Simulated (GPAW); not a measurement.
Ga2S3 (Cc), treated twice.

```xyz
10
Lattice="5.5535 -3.1975 0.0000 5.5535 3.1975 0.0000 -3.6339 0.0000 6.0074" Properties=species:S:1:pos:R:3 pbc="T T T"
Ga    5.5668   -0.6245    0.7516
Ga    3.7498    0.6245    3.7554
Ga    1.8042   -0.4345    0.6944
Ga   -0.0127    0.4345    3.6981
S     1.9229   -2.6469    5.9101
S     3.7399    2.6469    2.9064
S     1.9353   -0.5915    3.0031
S     0.1184    0.5915    6.0068
S     7.4567    0.5372    0.0505
S     5.6397   -0.5372    3.0542
```

The cell and positions come from the Crystallography Open Database and are kept as given unless a step says otherwise.

The first (GPAW, G0W0 on LDA, PAW, 4×4×2 mesh, 253 bands, screening to 65 eV, Godby-Needs plasmon pole) moved the gap on the mesh from 1.69 eV to 3.24 eV.

Question: What gap does the second give (GPAW, G0W0 on LDA, PAW, 4×4×2 mesh, 253 bands, screening to 65 eV, full frequency, Hilbert transform)?

3.22 eV, that is −0.02 eV from the first. These two treatments agree here; that need not hold for other pole counts or grids.

These stock PAW sets were not made for GW; the filled d or f shell of Ga lies in the frozen core, which bears on start and correction.

In the G0W0 run levels were corrected at 1 k point alone, so a gap called «on the mesh» is the least over those, and an edge elsewhere would be missed.

Measured cost of this study's runs, whether or not they are used above (GPAW, LDA, Ga2S3, 10 atoms, cutoff 450 eV):

| run | k-mesh | bands | screening cutoff | frequencies | hardware | wall time |
| --- | --- | --- | --- | --- | --- | --- |
| SCF | 4×4×4 | – | – | – | 8 MPI ranks of Arm Neoverse V1, overloaded host | 95 s |
| states at fixed density | 4×4×2 | 263 | – | – | 8 MPI ranks of Arm Neoverse V1, shared host | 4.3 min |
| G0W0 | 4×4×2 | 253 | 65 eV | plasmon pole | 8 MPI ranks of Arm Neoverse V1, shared host | 4.8 min |
| G0W0 | 4×4×2 | 253 | 65 eV | full frequency | 8 MPI ranks of Arm Neoverse V1, shared host | 9.1 min |

Each time is that of one step. Some steps read the files of earlier runs, which need not all be listed here.

[Paths, hosts, dates, memory and timing lines, banners, echoed tables and standing remarks are left out of the program output.]

[Logs are printed without paths, hosts, clocks, repeated set-up lines and the standing remarks that a program may print on its own settings, such as how far it seeks lower states.]

[Runs of the session that timed out or met a known fault of the program may be left out.]

[Hosts, paths, dates, database ids (printed as entryN), source tags and the programs' standing remarks are cut or masked in the printed files.]
